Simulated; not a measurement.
## FeP: which magnetic order is lowest

A self-consistent run ends on one state, which hangs on the start. Several orders of FeP are therefore started and their energies compared.

Main program and level: unnamed code; LDA; plane-wave spin-polarised DFT, collinear, default PAW files, self-consistent single point.

**Measured values to reproduce.**

For FeP, MnP-type orthorhombic, helimagnetic (earlier literature work), “Anisotropic hyperfine interactions in FeP studied by 57Fe Mossbauer spectroscopy and 31P NMR” (2015, arxiv:1509.06953) quotes earlier work: moment (Fe2 moment in the two-site helical model) 0.46 μB [literature value from one of two magnetic models that the neutron data could not …].

**1. The structure**

Symmetry: Pnma, No. 62, orthorhombic system. Conventional cell: a = 5.187 Å, b = 3.093 Å, c = 5.793 Å, α = 90.00°, β = 90.00°, γ = 90.00°. Nearest to Fe lie 6 P at 2.26 to 2.35 Å. P has 6 Fe at 2.26 to 2.35 Å nearest. Farther neighbours are not listed.

As a file:

```cif
data_structure
_symmetry_space_group_name_H-M 'P 1'
_symmetry_Int_Tables_number 1
_cell_length_a 5.1870
_cell_length_b 3.0930
_cell_length_c 5.7930
_cell_angle_alpha 90.000
_cell_angle_beta 90.000
_cell_angle_gamma 90.000
_cell_volume 92.94
loop_
_atom_site_label
_atom_site_type_symbol
_atom_site_fract_x
_atom_site_fract_y
_atom_site_fract_z
_atom_site_occupancy
Fe1 Fe 0.99500 0.75000 0.20000 1
Fe2 Fe 0.00500 0.25000 0.80000 1
Fe3 Fe 0.50500 0.25000 0.70000 1
Fe4 Fe 0.49500 0.75000 0.30000 1
P5 P 0.81000 0.75000 0.57000 1
P6 P 0.19000 0.25000 0.43000 1
P7 P 0.69000 0.25000 0.07000 1
P8 P 0.31000 0.75000 0.93000 1
```

**2. Order 1, typed as ferro ++++**

The density is converged from the given moments; the state reached depends on that start.

All moments start parallel, the simplest order.

Input file input.yaml:

```yaml
crystal:
  lattice:
    - [5.187, 0.0, 0.0]
    - [0.0, 3.093, 0.0]
    - [0.0, 0.0, 5.793]
  atoms:
    - { symbol: Fe, position: [0.995, 0.75, 0.2], spin: 2.8 }
    - { symbol: Fe, position: [0.005, 0.25, 0.8], spin: 2.8 }
    - { symbol: Fe, position: [0.505, 0.25, 0.7], spin: 2.8 }
    - { symbol: Fe, position: [0.495, 0.75, 0.3], spin: 2.8 }
    - { symbol: P, position: [0.81, 0.75, 0.57] }
    - { symbol: P, position: [0.19, 0.25, 0.43] }
    - { symbol: P, position: [0.69, 0.25, 0.07] }
    - { symbol: P, position: [0.31, 0.75, 0.93] }
magnetization:
  spin_polarized: true
kpoints:
  mp_grid: { grid: [10, 14, 8] }
hamiltonian:
  xc: lda
scf:
  occupations: { method: fermi_dirac, width: 0.05 }
  lower_state_search: "off"
checkpoint:
  write: ground.run
  compress: false
  write_wavefunctions: false
  write_every: 100000
```

On the command line:

```sh
> dft run input.yaml --threads 4 --pin off --max-ram 8192MiB --backend cpu --events-out ev --progress --plain --runs-dir out
```

Numbers of over 12 decimals in the logs are rounded to 6 here.

Output:

```text
Engine: dft, aarch64-unknown-linux-gnu
Pseudopotentials: kind: paw
Pseudopotential: Fe, paw, valence charge 16, recommended cutoff 420 eV (normal), Fe.paw
Pseudopotential: P, paw, valence charge 5, recommended cutoff 420 eV (normal), P.paw
Functional definition: SPW92
  exchange = slater_x
  correlation = pw_c
Crystal: 8 atoms, lattice volume = 92.939 Å³
Basis set: ecut = 420 eV, 1817 PW (Γ)
Bands: 58, of which v1, the nominal top of the filled ones, is band 42 counted from 1 (41 counted from 0)
Symmetry: 8 space group operations
Space group: Pnma (ITA 62), of the structure as read, at distance tolerance 4.5e-5 Å
Magnetic group: BNS 62.441 (UNI 539), of the structure as read, at distance tolerance 4.5e-5 Å
k-points: 240 of 1120
Non-local potential: Fe, projectors of the file, l = 0: 3, l = 1: 2, l = 2: 3, l = 3: 1
Non-local potential: P, projectors of the file, l = 0: 2, l = 1: 2, l = 2: 2
PAW form: soft (Blöchl's): semilocal exchange-correlation on the pseudo side does not see the compensation charge
PAW frozen core: Fe, regenerated for the run's functional, and the local potential with it (the file was generated under x = pbe(κ = 0.804, μ = 0.219515), c = pbe(β = 0.066725))
PAW frozen core: P, regenerated for the run's functional, and the local potential with it (the file was generated under x = pbe(κ = 0.804, μ = 0.219515), c = pbe(β = 0.066725))
PAW one-centre angular grid: Fe, 590 points (default); XC on 64 Gauss nodes
PAW one-centre angular grid: P, 110 points (default); XC on 64 Gauss nodes
Initial density: superposition of atomic densities (chi_scale 0.1, normalization cell)
Starting moments: Σ|m| = 11.2 μB on 4 of 8 sites
Initial wavefunctions: pseudopotential atomic-orbital guess
Functional: x = slater, c = lda
SCF iter   1: F=—  HF=-20588.799653 eV  |F-HF|=—  |Δ(HF+E_count)|=         —  Δρ=1.08e-1 (↑8.75e-2 ↓1.08e-1)  dr2=4.33e0  dr2_m=7.51e0  M=5.075 μB ∫|m|=6.439 μB  β_m=0.30  ethr=3.10e-3  ⟨swp⟩=6.5  Hψ=109033  notcnv=0  defer=94
preconditioner: auto → Kerker (q_TF=auto, 2.683 Å⁻¹)  [metal: Δε(μ)=0.001 eV  Ē_g=8.641 eV  σ=0.050 eV  W_gap=0.01  n_scr=38 (ndim 8)  ℏωp=27.8 eV  f_vac=0.000  D(μ)=8.05/eV (n_scr^D=90)]
spin=Collinear: Kerker preconditioning applied to the charge; magnetization (m = ρ↑ − ρ↓) channel mixes plain (no charge-response kernel on spin).
SCF iter   2: F=—  HF=-20588.878008 eV  |F-HF|=—  |Δ(HF+E_count)|=   7.84e-2  Δρ=9.02e-2 (↑9.02e-2 ↓6.93e-2)  dr2=1.53e0  dr2_m=5.03e0  M=4.639 μB ∫|m|=6.004 μB  β_m=0.30  ethr=3.10e-3  ⟨swp⟩=2.3  Hψ=39743  notcnv=0  defer=2861
SCF iter   3: F=—  HF=-20589.026907 eV  |F-HF|=—  |Δ(HF+E_count)|=   1.49e-1  Δρ=7.01e-2 (↑7.01e-2 ↓6.41e-2)  dr2=8.81e-1  dr2_m=3.65e0  M=4.122 μB ∫|m|=5.485 μB  β_m=0.30  ethr=1.82e-3  ⟨swp⟩=2.0  Hψ=29074  notcnv=0  defer=2861
SCF iter   4: F=—  HF=-20589.045474 eV  |F-HF|=—  |Δ(HF+E_count)|=   1.86e-2  Δρ=5.31e-2 (↑5.31e-2 ↓5.11e-2)  dr2=5.78e-2  dr2_m=2.30e0  M=3.872 μB ∫|m|=5.164 μB  β_m=0.30  ethr=1.05e-3  ⟨swp⟩=2.1  Hψ=42336  notcnv=0  defer=2861
SCF iter   5: F=—  HF=-20589.240432 eV  |F-HF|=—  |Δ(HF+E_count)|=   1.95e-1  Δρ=4.83e-2 (↑4.63e-2 ↓4.83e-2)  dr2=2.02e-2  dr2_m=1.90e0  M=3.424 μB ∫|m|=4.670 μB  β_m=0.30  ethr=6.88e-5  ⟨swp⟩=2.7  Hψ=45582  notcnv=0  defer=2847
SCF iter   6: F=—  HF=-20589.401519 eV  |F-HF|=—  |Δ(HF+E_count)|=   1.61e-1  Δρ=4.22e-2 (↑4.14e-2 ↓4.22e-2)  dr2=1.84e-3  dr2_m=1.49e0  M=3.083 μB ∫|m|=4.260 μB  β_m=0.30  ethr=2.40e-5  ⟨swp⟩=2.0  Hψ=40783  notcnv=0  defer=2847
SCF iter   7: F=—  HF=-20589.530420 eV  |F-HF|=—  |Δ(HF+E_count)|=   1.29e-1  Δρ=3.81e-2 (↑3.70e-2 ↓3.81e-2)  dr2=5.08e-3  dr2_m=1.20e0  M=2.768 μB ∫|m|=3.871 μB  β_m=0.30  ethr=2.19e-6  ⟨swp⟩=2.1  Hψ=48971  notcnv=0  defer=2847
SCF iter   8: F=—  HF=-20589.630873 eV  |F-HF|=—  |Δ(HF+E_count)|=   1.00e-1  Δρ=3.39e-2 (↑3.31e-2 ↓3.39e-2)  dr2=5.69e-3  dr2_m=9.54e-1  M=2.500 μB ∫|m|=3.527 μB  β_m=0.30  ethr=2.19e-6  ⟨swp⟩=2.0  Hψ=47981  notcnv=0  defer=2847
SCF iter   9: F=—  HF=-20589.708769 eV  |F-HF|=—  |Δ(HF+E_count)|=   7.79e-2  Δρ=2.98e-2 (↑2.87e-2 ↓2.98e-2)  dr2=6.19e-3  dr2_m=7.28e-1  M=2.296 μB ∫|m|=3.243 μB  β_m=0.30  ethr=2.19e-6  ⟨swp⟩=2.0  Hψ=47676  notcnv=0  defer=2847
SCF iter  10: F=—  HF=-20589.767369 eV  |F-HF|=—  |Δ(HF+E_count)|=   5.86e-2  Δρ=2.45e-2 (↑2.45e-2 ↓2.44e-2)  dr2=2.99e-3  dr2_m=5.05e-1  M=2.181 μB ∫|m|=3.037 μB  β_m=0.30  ethr=2.19e-6  ⟨swp⟩=2.1  Hψ=49539  notcnv=0  defer=2847
[...]
spin-set hold released at iteration 11 (site moments contracting): the magnetisation degrees of freedom join the quasi-Newton model from the next iteration; the mixer history was flushed
SCF iter  12: F=—  HF=-20589.838950 eV  |F-HF|=—  |Δ(HF+E_count)|=   3.12e-2  Δρ=1.81e-2 (↑1.81e-2 ↓1.81e-2)  dr2=2.89e-4  dr2_m=2.78e-1  M=1.939 μB ∫|m|=2.659 μB  β_m=0.39  ethr=1.03e-7  ⟨swp⟩=3.0  Hψ=52621  notcnv=0  defer=2854
SCF iter  13: F=—  HF=-20589.903768 eV  |F-HF|=—  |Δ(HF+E_count)|=   6.48e-2  Δρ=6.83e-3 (↑6.83e-3 ↓6.28e-3)  dr2=2.49e-4  dr2_m=3.65e-2  M=1.673 μB ∫|m|=2.135 μB  β_m=0.63  ethr=1.03e-7  ⟨swp⟩=4.0  Hψ=73585  notcnv=0  defer=2872
SCF iter  14: F=—  HF=-20589.914885 eV  |F-HF|=—  |Δ(HF+E_count)|=   1.11e-2  Δρ=1.66e-3 (↑8.45e-4 ↓1.66e-3)  dr2=1.47e-3  dr2_m=1.06e-3  M=1.500 μB ∫|m|=1.809 μB  β_m=0.80  ethr=1.03e-7  ⟨swp⟩=3.0  Hψ=61424  notcnv=0  defer=2863
SCF iter  15: F=—  HF=-20589.915436 eV  |F-HF|=—  |Δ(HF+E_count)|=   5.51e-4  Δρ=1.30e-3 (↑1.30e-3 ↓7.83e-4)  dr2=2.24e-3  dr2_m=3.14e-4  M=1.487 μB ∫|m|=1.781 μB  β_m=0.81  ethr=1.03e-7  ⟨swp⟩=2.9  Hψ=54852  notcnv=0  defer=2863
SCF iter  16: F=—  HF=-20589.915364 eV  |F-HF|=—  |Δ(HF+E_count)|=   7.17e-5  Δρ=4.18e-4 (↑4.18e-4 ↓3.06e-4)  dr2=2.57e-4  dr2_m=1.09e-5  M=1.463 μB ∫|m|=1.748 μB  β_m=0.74  ethr=1.03e-7  ⟨swp⟩=2.1  Hψ=45674  notcnv=0  defer=2863
SCF iter  17: F=—  HF=-20589.915322 eV  |F-HF|=—  |Δ(HF+E_count)|=   4.26e-5  Δρ=8.72e-5 (↑6.84e-5 ↓8.72e-5)  dr2=7.41e-6  dr2_m=1.29e-6  M=1.456 μB ∫|m|=1.735 μB  β_m=0.80  ethr=1.03e-7  ⟨swp⟩=2.2  Hψ=38567  notcnv=0  defer=2863
SCF iter  18: F=—  HF=-20589.915320 eV  |F-HF|=—  |Δ(HF+E_count)|=   1.40e-6  Δρ=1.94e-5 (↑1.71e-5 ↓1.94e-5)  dr2=1.48e-7  dr2_m=1.58e-7  M=1.457 μB ∫|m|=1.736 μB  β_m=0.89  ethr=8.82e-9  ⟨swp⟩=2.5  Hψ=40000  notcnv=0  defer=2863
iter 19 did not close the SCF: its close was put off for a magnetic moment that had not settled (scf_convergence_deferred on its scf_iter line)
SCF iter  19: F=-20589.915320 eV  HF=-20589.915320 eV  |F-HF|=4.14e-8  |Δ(HF+E_count)|=   2.67e-8  Δρ=5.81e-6 (↑4.40e-6 ↓5.81e-6)  dr2=4.86e-8  dr2_m=4.95e-9  M=1.457 μB ∫|m|=1.737 μB  β_m=0.95  ethr=1.19e-10  ⟨swp⟩=2.7  Hψ=54940  notcnv=0
SCF iter  20: F=-20589.915320 eV  HF=-20589.915320 eV  |F-HF|=1.40e-9  |Δ(HF+E_count)|=   5.20e-9  Δρ=1.03e-6 (↑7.24e-7 ↓1.03e-6)  dr2=1.33e-9  dr2_m=6.92e-11  M=1.457 μB ∫|m|=1.737 μB  ethr=5.78e-11  ⟨swp⟩=1.0  Hψ=60805  notcnv=0
SCF 1 converged in 20 iterations: F = -20589.915320 eV  dr2 = 1.33e-9
  greatest PAW one-centre occupation: 1.002 electrons in one spin orbital (limit 2), on the Fe atom at site 3 (counted from 0), in its partial waves of l = 1
SCF converged after 20 iterations
Magnetization: 1.4574 μB (42.7287 up, 41.2713 down)
Absolute magnetization: 1.7368 μB (∫|ρ↑−ρ↓|, with the PAW one-centre terms)
Spin contamination: 0.0166 ħ² per cell (⟨S²⟩ above its minimum at these occupations)
Per-site moments (μB) at R_I (Å): [(0.382596, 0.933024), (0.382596, 0.933024), (0.382596, 0.933024), (0.382596, 0.933024), (-0.018064, 0.933024), (-0.018064, 0.933024), (-0.018064, 0.933024), (-0.018064, 0.933024)]
Free energy (F): -20589.915320 eV
Harris-Foulkes:  -20589.915320 eV  (|F-HF|=1.40e-9)
Internal energy: -20589.873457 eV  (E = F + TS)
E sigma→0 (E₀):  -20589.894389 eV
Entropy (-TS):   -0.041863 eV (-5.233 meV/atom)
Fermi energy:    15.916515 eV
--- Per-component energies (eV) ---
  E_band       = -835.983007
  E_kinetic    = 1724.264896
  E_local      = -10588.831715  (includes V_loc(G=0)·N_el)
  E_nonlocal   = 1010.820136
  E_hartree    = 4551.850038
  E_xc         = -727.374876
  E_vxc        = -868.530288  (∫ρ·V_xc dr)
  E_paw        = -7375.952842  (= ΣΔE_a)
  E_vpaw       = -1217.413007  (= ΣTr[D̂ρ^β])
  E_aug_tail   = 0.003380  (compensation charges beyond the density's cutoff)
  E_ewald      = -9186.728022
  E_core_change = 2.075549  (= ΣΔE_core)
  E_smearing   = -0.041863  (= −TS)
  E_closure    = 0.000000  (closes the sum)
  Σ components = -20589.915320   (vs F -20589.915320, Δ=0.00e0)
```

Run time: 65 s. Hardware: 4 threads of Arm Neoverse V2, shared host; peak memory 1.7 GiB; 4.2 min of CPU time.

Reading the cycles: dr2 is the Hartree energy of the density residual (eV), the measure of convergence; HF is the Harris–Foulkes estimate of the energy, which meets the free energy F at convergence.

Site moment by atom:

| atom | site moment (μB) |
| --- | --- |
| Fe1 | 0.383 |
| Fe2 | 0.383 |
| Fe3 | 0.383 |
| Fe4 | 0.383 |
| P5 | -0.018 |
| P6 | -0.018 |
| P7 | -0.018 |
| P8 | -0.018 |

The run ends ferromagnetic, with moments up to 0.383 μB.

**3. Run 2 (antiferro +−+−)**

Opposed moments come next; the k mesh has the same density, so that energies compare.

input.yaml, the sections that differ from step 2:

```yaml
crystal:
  lattice:
    - [5.187, 0.0, 0.0]
    - [0.0, 3.093, 0.0]
    - [0.0, 0.0, 5.793]
  atoms:
    - { symbol: Fe, position: [0.995, 0.75, 0.2], spin: 2.8 }
    - { symbol: Fe, position: [0.005, 0.25, 0.8], spin: -2.8 }
    - { symbol: Fe, position: [0.505, 0.25, 0.7], spin: 2.8 }
    - { symbol: Fe, position: [0.495, 0.75, 0.3], spin: -2.8 }
    - { symbol: P, position: [0.81, 0.75, 0.57] }
    - { symbol: P, position: [0.19, 0.25, 0.43] }
    - { symbol: P, position: [0.69, 0.25, 0.07] }
    - { symbol: P, position: [0.31, 0.75, 0.93] }
# magnetization, kpoints, hamiltonian, scf, checkpoint: as in step 2
```

Output:

```text
[...]
Crystal: 8 atoms, lattice volume = 92.939 Å³
Basis set: ecut = 420 eV, 1817 PW (Γ)
Bands: 58, of which v1, the nominal top of the filled ones, is band 42 counted from 1 (41 counted from 0)
Symmetry: 4 space group operations
[...]
k-points: 240 of 1120 (time reversal used)
[...]
Starting moments: Σ|m| = 11.2 μB on 4 of 8 sites
Starting magnetic order: antiferromagnet; an inversion exchanges its spin sublattices: spin-degenerate at every k-point
[...]
SCF iter   1: F=—  HF=-20589.559843 eV  |F-HF|=—  |Δ(HF+E_count)|=         —  Δρ=9.16e-2 (↑9.16e-2 ↓9.16e-2)  dr2=4.32e0  dr2_m=6.40e0  M=-0.000 μB ∫|m|=6.547 μB  β_m=0.30  ethr=3.10e-3  ⟨swp⟩=6.0  Hψ=108765  notcnv=0  defer=234
[...]
SCF iter  20: F=-20589.954751 eV  HF=-20589.954751 eV  |F-HF|=2.27e-8  |Δ(HF+E_count)|=   2.69e-8  Δρ=3.25e-6 (↑3.25e-6 ↓2.36e-6)  dr2=2.70e-8  dr2_m=5.79e-10  M=0.000 μB ∫|m|=2.566 μB  ethr=1.19e-10  ⟨swp⟩=2.0  Hψ=49963  notcnv=0
SCF 1 converged in 20 iterations: F = -20589.954751 eV  dr2 = 2.70e-8
[...]
SCF converged after 20 iterations
Magnetization: 0.0000 μB (42.0000 up, 42.0000 down)
Absolute magnetization: 2.5656 μB (∫|ρ↑−ρ↓|, with the PAW one-centre terms)
[...]
Per-site moments (μB) at R_I (Å): [(0.581827, 0.933024), (-0.581826, 0.933024), (0.581827, 0.933024), (-0.581826, 0.933024), (0.000178785, 0.933024), (-0.000178896, 0.933024), (0.000178785, 0.933024), (-0.000178896, 0.933024)]
Free energy (F): -20589.954751 eV
[...]
Internal energy: -20589.931308 eV  (E = F + TS)
E sigma→0 (E₀):  -20589.943030 eV
Entropy (-TS):   -0.023443 eV (-2.930 meV/atom)
Fermi energy:    15.885970 eV
[...]
```

It took 1.8 min on 4 threads; peak memory 1.8 GiB.

Site moment by atom:

```
atom  site moment (μB)
 Fe1             0.582
 Fe2            -0.582
 Fe3             0.582
 Fe4            -0.582
  P5             0.000
  P6             0.000
  P7             0.000
  P8             0.000
```

The run ends antiferromagnetic, with moments up to 0.582 μB, 4.93 meV an atom below the first run in free energy.

**4. Order 3, typed as antiferro +−−+**

A self-consistent run from these starting moments shows which magnetic state they lead to.

input.yaml: that of step 3 with these lines changed.

```diff
@@ -8,4 +8,4 @@
     - { symbol: Fe, position: [0.005, 0.25, 0.8], spin: -2.8 }
-    - { symbol: Fe, position: [0.505, 0.25, 0.7], spin: 2.8 }
-    - { symbol: Fe, position: [0.495, 0.75, 0.3], spin: -2.8 }
+    - { symbol: Fe, position: [0.505, 0.25, 0.7], spin: -2.8 }
+    - { symbol: Fe, position: [0.495, 0.75, 0.3], spin: 2.8 }
     - { symbol: P, position: [0.81, 0.75, 0.57] }
```

Output:

```text
[...]
Crystal: 8 atoms, lattice volume = 92.939 Å³
Basis set: ecut = 420 eV, 1817 PW (Γ)
Bands: 58, of which v1, the nominal top of the filled ones, is band 42 counted from 1 (41 counted from 0)
Symmetry: 4 space group operations
[...]
k-points: 240 of 1120 (time reversal used)
[...]
Starting moments: Σ|m| = 11.2 μB on 4 of 8 sites
[...]
Per-site moments (μB) at R_I (Å): [(0.516227, 0.933024), (-0.516228, 0.933024), (-0.516228, 0.933024), (0.516227, 0.933024), (0.000969365, 0.933024), (-0.000969106, 0.933024), (-0.000969106, 0.933024), (0.000969365, 0.933024)]
Free energy (F): -20589.951603 eV
[...]
Internal energy: -20589.929350 eV  (E = F + TS)
E sigma→0 (E₀):  -20589.940477 eV
Entropy (-TS):   -0.022253 eV (-2.782 meV/atom)
Fermi energy:    15.873075 eV
[...]
[key lines of the parts left out:]
SCF converged after 20 iterations
Magnetization: -0.0000 μB (42.0000 up, 42.0000 down)
```

The job ended after 2.1 min (4 threads; peak memory 1.8 GiB; 8.3 min of CPU time).

Site moment by atom:

```
atom  site moment (μB)
 Fe1             0.516
 Fe2            -0.516
 Fe3            -0.516
 Fe4             0.516
  P5             0.001
  P6            -0.001
  P7            -0.001
  P8             0.001
```

The run ends antiferromagnetic, with moments up to 0.516 μB, 4.54 meV an atom below the first run in free energy.

**5. Order 4, typed as antiferro q=(0,0,1/2) +−−++−+−**

Wavevectors q are in fractions of the reciprocal vectors of the first cell as typed.

The cell is doubled to 16 atoms to hold this order.

Input file input.yaml:

```yaml
crystal:
  lattice:
    - [5.187, 0.0, 0.0]
    - [0.0, 3.093, 0.0]
    - [0.0, 0.0, 11.586]
  atoms:
    - { symbol: Fe, position: [0.995, 0.75, 0.1], spin: 2.8 }
    - { symbol: Fe, position: [0.995, 0.75, 0.6], spin: -2.8 }
    - { symbol: Fe, position: [0.005, 0.25, 0.4], spin: -2.8 }
    - { symbol: Fe, position: [0.005, 0.25, 0.9], spin: 2.8 }
    - { symbol: Fe, position: [0.505, 0.25, 0.35], spin: 2.8 }
    - { symbol: Fe, position: [0.505, 0.25, 0.85], spin: -2.8 }
    - { symbol: Fe, position: [0.495, 0.75, 0.15], spin: 2.8 }
    - { symbol: Fe, position: [0.495, 0.75, 0.65], spin: -2.8 }
    - { symbol: P, position: [0.81, 0.75, 0.285] }
    - { symbol: P, position: [0.81, 0.75, 0.785] }
    - { symbol: P, position: [0.19, 0.25, 0.215] }
    - { symbol: P, position: [0.19, 0.25, 0.715] }
    - { symbol: P, position: [0.69, 0.25, 0.035] }
    - { symbol: P, position: [0.69, 0.25, 0.535] }
    - { symbol: P, position: [0.31, 0.75, 0.465] }
    - { symbol: P, position: [0.31, 0.75, 0.965] }
magnetization:
  spin_polarized: true
kpoints:
  mp_grid: { grid: [10, 14, 4] }
hamiltonian:
  xc: lda
scf:
  occupations: { method: fermi_dirac, width: 0.05 }
  lower_state_search: "off"
checkpoint:
  write: ground.run
  compress: false
  write_wavefunctions: false
  write_every: 100000
```

Output:

```text
[...]
Crystal: 16 atoms, lattice volume = 185.879 Å³
Basis set: ecut = 420 eV, 3629 PW (Γ)
Bands: 115, of which v1, the nominal top of the filled ones, is band 84 counted from 1 (83 counted from 0)
Symmetry: 4 space group operations
[...]
k-points: 144 of 560 (time reversal used)
[...]
Starting moments: Σ|m| = 22.4 μB on 8 of 16 sites
[...]
Free energy (F): -41179.896261 eV
[...]
Internal energy: -41179.834949 eV  (E = F + TS)
E sigma→0 (E₀):  -41179.865605 eV
Entropy (-TS):   -0.061312 eV (-3.832 meV/atom)
Fermi energy:    15.937545 eV
[...]
[key lines of the parts left out:]
SCF converged after 20 iterations
Magnetization: 0.0000 μB (84.0000 up, 84.0000 down)
```

Run time: 2.6 min. Hardware: 4 threads; peak memory 3.2 GiB.

The run ends antiferromagnetic, with moments up to 0.579 μB, 4.10 meV an atom below the first run in free energy.

(Part 1 of 2 ends here.)

[Logs and program files are shortened in this print: banners, set-up blocks, solver, clock and traceback lines can be left out without a mark of their own.]

[Logs are printed without paths, hosts, clocks, repeated set-up lines and the standing remarks that a program may print on its own settings, such as how far it seeks lower states.]

[Hosts, paths, dates, database ids (printed as entryN), source tags and the programs' standing remarks are cut or masked in the printed files.]

[Where a cell is said to come from a database of computed structures, the database is the Materials Project.]
